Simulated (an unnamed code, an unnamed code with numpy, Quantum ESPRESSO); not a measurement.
# K2Se: band edges in two programs, part 4 of 4

Aim: do two plane-wave programs agree on the gap, masses and deformation potentials of K2Se?

Quantum ESPRESSO 7.5 and the unnamed code; DFT LDA, scalar-relativistic, plane waves, GBRV ultrasoft pseudopotentials (the session's first sound run).

So far, hole density-of-states mass at 300 K (m_e): step 5 (transport from the interpolated bands, Quantum ESPRESSO) 26.3.

## (9) Bands over the whole zone, the unnamed code

This step: DFT LDA, scalar-relativistic, plane waves, PAW (unnamed code).

input.yaml

```yaml
crystal:
  lattice:
    - [0.0, 3.703401391, 3.703401391]
    - [3.703401391, 0.0, 3.703401391]
    - [3.703401391, 3.703401391, 0.0]
  atoms:
    - { symbol: K, position: [0.25, 0.25, 0.25] }
    - { symbol: K, position: [0.75, 0.75, 0.75] }
    - { symbol: Se, position: [0.0, 0.0, 0.0] }
kpoints:
  mp_grid: { grid: [6, 6, 6] }
  band_path:
    path:
      - [[0.0, 0.0, 0.0], [0.5, 0.0, 0.5], [0.625, 0.25, 0.625]]
      - [[0.375, 0.375, 0.75], [0.0, 0.0, 0.0], [0.5, 0.5, 0.5], [0.5, 0.25, 0.75], [0.5, 0.0, 0.5]]
    npoints: 8
hamiltonian:
  xc: lda
scf:
  occupations: { method: gaussian, width: 0.01 }
  n_extra_bands: 9
output:
  eigenvalues: true
  boltztrap: { nscf_kmesh: [14, 14, 14] }
checkpoint:
  read: start.run
  write: ck
  compress: false
  write_wavefunctions: false
  write_every: 100000
```

Run with:

```
$ dft run input.yaml --threads 4 --pin off --max-ram 9216MiB --backend cpu --events-out ev --progress --plain --runs-dir out
```

Numbers of over 12 decimals in the logs are rounded to 6 here.

What it wrote:

```text
scf.n_extra_bands = 9 over 17 filled bands (N_el = 34.0): the run solves 26 bands
Engine: dft, aarch64-unknown-linux-gnu
Pseudopotentials: kind: paw
Pseudopotential: K, paw, valence charge 9, recommended cutoff 420 eV (normal), K.paw
Pseudopotential: Se, paw, valence charge 16, recommended cutoff 420 eV (normal), Se.paw
Functional definition: SPW92
  exchange = slater_x
  correlation = pw_c
Crystal: 3 atoms, lattice volume = 101.586 Å³
[...]
--- Band table (eV; the first three rows and the last of 16) ---
  k-point 0: bands = [... 13 lower, -6.9256, 3.0184, 3.0184, 3.0184, 5.3791, 8.4163, 8.4163, 10.7668, ... 5 higher]
  k-point 1: bands = [... 13 lower, -6.8488, 2.7897, 3.0589, 3.0589, 6.0096, 8.4563, 8.4563, 10.0799, ... 5 higher]
  k-point 2: bands = [... 13 lower, -6.7102, 2.5508, 3.1409, 3.1409, 7.0988, 8.6182, 8.6182, 8.9837, ... 5 higher]
  k-point 15: bands = [... 13 lower, -6.5892, 2.5524, 3.0156, 3.2508, 6.6123, 8.4926, 9.2499, 9.8666, ... 5 higher]
[key lines of the parts left out:]
SCF converged after 2 iterations
Free energy (F): -8379.177404 eV
Fermi energy:    4.322993 eV
```

Run time: 2.5 s. Hardware: 4 threads of Arm Neoverse V2, shared host; peak memory 0.39 GiB.

This step gave:

| Quantity | Value |
| --- | --- |
| free energy | -8379.1774 eV |
| energy per atom | -2793.0591 eV |
| gap on the ground-state mesh | 2.112 eV |
| direct gap on the ground-state mesh | 2.361 eV |

Electronic bands along the path, in eV, zero at the Fermi level of the run; v1 is the highest filled band, c1 the lowest empty one:

```csv
point,v3,v2,v1,c1,c2,c3,c4
Γ,-1.30,-1.30,-1.30,1.06,4.09,4.09,6.44
halfway,-1.80,-1.18,-1.18,2.49,3.67,4.55,5.09
X,-1.99,-1.06,-1.06,2.12,3.86,5.23,5.82
halfway,-1.93,-1.14,-1.06,2.18,3.94,5.27,5.58
U,-1.75,-1.32,-1.07,2.37,4.12,5.27,5.35
jump to K,-1.75,-1.32,-1.07,2.37,4.12,5.27,5.35
halfway,-1.71,-1.26,-1.20,2.63,4.03,4.18,5.50
Γ,-1.30,-1.30,-1.30,1.06,4.09,4.09,6.44
halfway,-1.68,-1.22,-1.22,2.25,4.20,4.20,5.24
L,-1.83,-1.14,-1.14,3.61,3.65,4.44,4.44
halfway,-1.70,-1.36,-1.11,2.80,4.18,4.75,4.77
W,-1.54,-1.54,-1.08,2.35,4.51,4.51,5.35
halfway,-1.86,-1.21,-1.07,2.23,4.04,5.12,5.63
X,-1.99,-1.06,-1.06,2.12,3.86,5.23,5.82
```

The electronic bands as a text plot (rows in eV, shown from -2.0 to 5.8 only):

```
    5.6 |    +        ++++ ++++++++        +                ++++
    5.3 |          +++++++++++++            +           ++++  +++
    5.0 |     ++  +        +                 ++        +    ++
    4.6 |     +++++         ++                    ++++++++++
    4.3 |  +++    +        +  +++           ++++++++  +++  ++
    4.0 |++++   ++ ++++++++ ++++++++++++++++    +    +       ++++
    3.7 |    +++                                 ++++
    3.3 |                                       + +++
    3.0 |                     ++               +     +
    2.7 |       ++         +++  +            ++       ++
    2.4 |     ++  +     +++                 +           ++++++
    2.1 |    +     +++++         ++                           +++
    1.7 |                          ++      +
    1.4 |  ++                            ++
    1.1 |++                          ++++
    0.8 |
    0.4 |
    0.1 |
   -0.2 |
   -0.5 |
   -0.9 |
   -1.2 |********************************************************
   -1.5 | ***              ***   *****  ****          *******
   -1.8 |    **************   ***           ***********     *****
         Γ           X  U|K            Γ         L        W     X
```

On this path the gap is indirect, 2.11 eV, with the valence top at X and the conduction bottom at Γ. The least direct gap is 2.36 eV.

## (10) Effective masses, the unnamed code

input.yaml, the sections that differ from step 9:

```yaml
kpoints:
  mp_grid: { grid: [6, 6, 6] }
output:
  eigenvalues: true
  eigenstates:
    kpoints:
      - [0.0, 0.0, 0.0]
      - [0.0, 0.004715317, 0.004715317]
      - [0.004715317, 0.0, 0.004715317]
      - [0.004715317, 0.004715317, 0.0]
      - [0.003334233, 0.003334233, 0.006668465]
      - [-0.003334233, 0.003334233, 0.0]
      - [0.003334233, 0.006668465, 0.003334233]
      - [-0.003334233, 0.0, 0.003334233]
      [... 98 more points cut here ...]
# crystal, hamiltonian, scf, checkpoint: as in step 9
```

What it wrote:

```text
[...]
Crystal: 3 atoms, lattice volume = 101.586 Å³
Basis set: ecut = 420 eV, 1989 PW (Γ)
Bands: 26, of which v1, the nominal top of the filled ones, is band 17 counted from 1 (16 counted from 0)
Symmetry: 48 space group operations
[...]
k-points: 16 of 216
[...]
--- Band table (eV; the first three rows and the last of 16) ---
  k-point 0: bands = [... 13 lower, -6.9256, 3.0184, 3.0184, 3.0184, 5.3791, 8.4163, 8.4163, 10.7668, ... 5 higher]
  k-point 1: bands = [... 13 lower, -6.8488, 2.7897, 3.0589, 3.0589, 6.0096, 8.4563, 8.4563, 10.0799, ... 5 higher]
  k-point 2: bands = [... 13 lower, -6.7102, 2.5508, 3.1409, 3.1409, 7.0988, 8.6182, 8.6182, 8.9837, ... 5 higher]
  k-point 15: bands = [... 13 lower, -6.5892, 2.5524, 3.0156, 3.2508, 6.6123, 8.4926, 9.2499, 9.8666, ... 5 higher]
[key lines of the parts left out:]
SCF converged after 2 iterations
Free energy (F): -8379.177404 eV
Fermi energy:    4.322993 eV
```

It took 2.2 s on 4 threads; peak memory 0.41 GiB.

Numbers from this step:

```yaml
gap: 2.112 eV
least_direct_gap_at_the_extrema: 2.361 eV
```

Principal masses from central differences at 0.008 and 0.03 1/Å; none where several bands meet, where no mass tensor could be fitted or where the gap at the point is too small for a parabola. Band extrema:

```csv
band,point,k1,k2,k3,valleys in the zone,degeneracy,E - E_VBM (eV),direct gap there (eV),m1 (m_e),m2 (m_e),m3 (m_e),DOS mass of one valley (m_e),conductivity mass (m_e),non-parabolicity (1/eV)
conduction,Γ,0,0,0,1,1,2.112,2.361,0.302,0.302,0.302,0.302,0.302,-
valence,X,0,-0.5,-0.5,3,2,0,3.174,-,-,-,-,-,-
```

Cartesian directions of the cell. Directional masses, by row:

```csv
band,point,branch from the edge,offset from the edge (eV),m along 100 (m_e),m along 010 (m_e),m along 001 (m_e),m along 110 (m_e),m along 101 (m_e),m along 011 (m_e),m along 111 (m_e)
conduction,Γ,1,0,0.302,0.302,0.302,0.302,0.302,0.302,0.302
valence,X,1,0,4.84,13.1,13.1,7.05,7.05,20.6,9.92
valence,X,2,0,4.84,1.07,1.07,1.75,1.75,1.04,1.41
```

The refined gap is 2.112 eV, within a few meV of the value on the ground-state mesh.

## (11) Transport from the interpolated bands, the unnamed code

This step: DFT LDA, scalar-relativistic, plane waves, PAW (unnamed code with numpy post-processing).

This step gave:

| Item | Value |
| --- | --- |
| hole density-of-states mass at 300 K | 26.4 m_e, all valleys |
| electron density-of-states mass at 300 K | 0.307 m_e, all valleys; rough where light |
| gap used | 2.112 eV |

Mean of the diagonal. Seebeck coefficient against n-type doping:

```csv
n-type doping (cm^-3),300 K (μV/K),600 K (μV/K),900 K (μV/K)
1.0e17,-539,-630,-684
1.0e18,-342,-432,-486
3.0e18,-251,-338,-392
1.0e19,-159,-239,-291
3.0e19,-90.6,-156,-203
1.0e20,-44,-84.9,-120
3.0e20,-22.2,-44.4,-66
1.0e21,-10.8,-24.4,-
```

Mean of the diagonal. The Seebeck coefficient by p-type doping:

```csv
p-type doping (cm^-3),300 K (μV/K),600 K (μV/K),900 K (μV/K)
1.0e17,1080,1133,1147
1.0e18,882,934,952
3.0e18,787,840,857
1.0e19,684,736,754
3.0e19,589,641,659
1.0e20,485,537,555
3.0e20,391,443,460
1.0e21,288,339,356
```

Settings: bands on 14×14×14 points, 692 star functions (5 a point), sums on 90×90×90; no shift of the gap.

The thermal density-of-states mass of electrons, 0.31 mₑ, agrees with 0.30 mₑ from the curvature and the valley count.

## (12) Deformation potentials, the unnamed code

Numbers from this step:

- bulk modulus: 22.3 GPa
- conduction volume potential: -1.698 eV, from the deepest semicore band
- valence volume potential: 0.356 eV, from the deepest semicore band
- C11: 35.8 GPa
- C12: 15.6 GPa
- C44: 8.9 GPa
- effective acoustic potentials: 1.7 eV, electrons, as the scattering model takes them: the volume part, with a shear part where a uniaxial potential or b and d were obtained; below cubic symmetry the r.m.s. over the strain directions that were run, each counted once
- volume deformation potential of the gap: -2.054 eV, dE_gap/dlnV
- pressure coefficient of the gap: 92 meV/GPa

Central differences at +-0.005; hydro per unit volume strain; trig: xy = yz = xz; mean over a degenerate set; potential at the nuclei: smooth potential under a Gaussian of 0.2 Å, mean over atoms; neither reference gives absolute potentials. Deformation, by row:

```csv
strain,band,point,kx (Å⁻¹),ky (Å⁻¹),kz (Å⁻¹),"dE/d(strain), from the electrostatic potential at the nuclei (eV)",the same from the deepest semicore band (eV),lowest branch less the mean (eV),highest branch less the mean (eV)
hydro,conduction,Γ,0,0,0,-0.72,-1.698,-,-
hydro,valence,X,-0.848,0,0,1.334,0.356,0,0
zz,conduction,Γ,0,0,0,-0.724,-1.702,-,-
zz,valence,X,-0.848,0,0,0.826,-0.152,-0.297,0.297
zz,valence,X,0,0,-0.848,2.335,1.357,0,0
trig,conduction,Γ,0,0,0,-0.005,0.018,-,-
trig,valence,X,-0.848,0,0,0,0.023,-2.145,2.145
```

One per cent more volume, by uniform scaling, moves the gap of 2.11 eV by -21 meV.

## (13) Zone-centre phonons and dielectric response, the unnamed code

The force constants come from the linear response of the density to a displacement.

This step: DFT LDA, scalar-relativistic, plane waves, PAW (unnamed code).

input.yaml, the sections that differ from step 10:

```yaml
scf:
  occupations: { method: fixed }
output:
  eigenvalues: true
phonons:
  method: dfpt
  dielectric: true
  rigid_motions: translations
# crystal, kpoints, hamiltonian: as in step 10
# checkpoint: removed
```

What it wrote:

```text
[...]
Crystal: 3 atoms, lattice volume = 101.586 Å³
Basis set: ecut = 420 eV, 1989 PW (Γ), exchange–correlation on 72×72×72 points (8 copies of the dense FFT grid, shifted against one another)
Bands: 21, of which v1, the nominal top of the filled ones, is band 17 counted from 1 (16 counted from 0)
Symmetry: 48 space group operations
k-points: 46 of 216 (irreducible under 4 space group operations, time reversal used)
[...]
optical modes at Γ + LO–TO along q̂ = [1.0000, 0.0000, 0.0000]:
      ω (cm⁻¹)  modes    IR ((D/Å)²/amu)
[...]
optical modes at Γ + LO–TO along q̂ = [0.0000, 1.0000, 0.0000]:
      ω (cm⁻¹)  modes    IR ((D/Å)²/amu)
[...]
177.18      1             2.0127
  optical modes at Γ + LO–TO along q̂ = [0.0000, 0.0000, 1.0000]:
      ω (cm⁻¹)  modes    IR ((D/Å)²/amu)
        130.49      3             0.0000
        138.18      2             4.0254
        177.18      1             2.0127
[key lines of the parts left out:]
SCF converged after 8 iterations
Free energy (F): -8379.177405 eV
Fermi energy:    3.266786 eV
```

Run time: 19 s. Hardware: 4 threads; peak memory 0.64 GiB; 69 s of CPU time.

This step gave:

```yaml
vbm_k: -0.5, 0, -0.5
cbm_k: 0, 0, 0
point_group: m-3m
```

ε∞:

```
3.44 0.00 0.00
0.00 3.44 0.00
0.00 0.00 3.44
```

ε₀ (ions relaxed, fixed cell):

```
5.65 0.00 0.00
0.00 5.65 0.00
0.00 0.00 5.65
```

Born charge (rows field, columns displacement) (e), principal values of the symmetric part by kind of site:

```csv
atom,atoms with these values,low,middle,high,mean
K1,2,0.93,0.93,0.93,0.93
Se3,1,-1.85,-1.85,-1.85,-1.85
```

In full for Se3:

```
-1.85  0.00  0.00
 0.00 -1.85  0.00
 0.00  0.00 -1.85
```

The ions raise the dielectric constant from 3.44 to 5.65, as means over the axes. At Γ itself the modes leave out the LO-TO term; with it the longitudinal polar modes lie above their transverse partners.

## (14) Outcome

```json
{"gap": "2.11 (Quantum ESPRESSO), 2.11 (unnamed code) eV", "electron conductivity mass": "0.301 (Quantum ESPRESSO), 0.302 (unnamed code) mₑ", "Seebeck, n-type 1e19 cm⁻³, 300 K": "-158 (Quantum ESPRESSO), -159 (unnamed code) µV/K", "Seebeck, p-type 1e19 cm⁻³, 300 K": "683 (Quantum ESPRESSO), 684 (unnamed code) µV/K", "volume deformation potential of the gap": "-2.05 (Quantum ESPRESSO), -2.05 (unnamed code) eV", "pressure coefficient of the gap": "93.8 (Quantum ESPRESSO), 92 (unnamed code) meV/GPa", "bulk modulus": "21.8 (Quantum ESPRESSO), 22.3 (unnamed code) GPa", "C44": "8.8 (Quantum ESPRESSO), 8.9 (unnamed code) GPa", "ε∞": "3.45 (Quantum ESPRESSO), 3.44 (unnamed code)", "static dielectric constant": "5.63 (Quantum ESPRESSO), 5.65 (unnamed code)"}
```

In words: The gaps differ by 2 meV. Among the quantities of the table that exceed 0.2 in their units, and the masses, the largest relative difference is in the bulk modulus (2.2 %), and the median over these 10 is 0.3 %. The programs use different potentials, which explains part of the differences. Potentials of a single edge depend on each program's reference level, so only differences of edges are ranked here. The runs shown took, of CPU time, 87 s in the unnamed code, on shared hosts. The structure was relaxed in Quantum ESPRESSO beforehand. The strained runs behind the potentials are not shown. Semilocal functionals usually give gaps that are too small, and light masses that are too light along with them. Spin–orbit coupling is left out, which can shift and split bands of the heavier elements.

[Launcher and loader lines and one remark on files are left out of these logs.]

[Logs are printed without paths, hosts, clocks, repeated set-up lines and the standing remarks that a program may print on its own settings, such as how far it seeks lower states.]

[Hosts, paths, dates, database ids (printed as entryN), source tags and the programs' standing remarks are cut or masked in the printed files.]
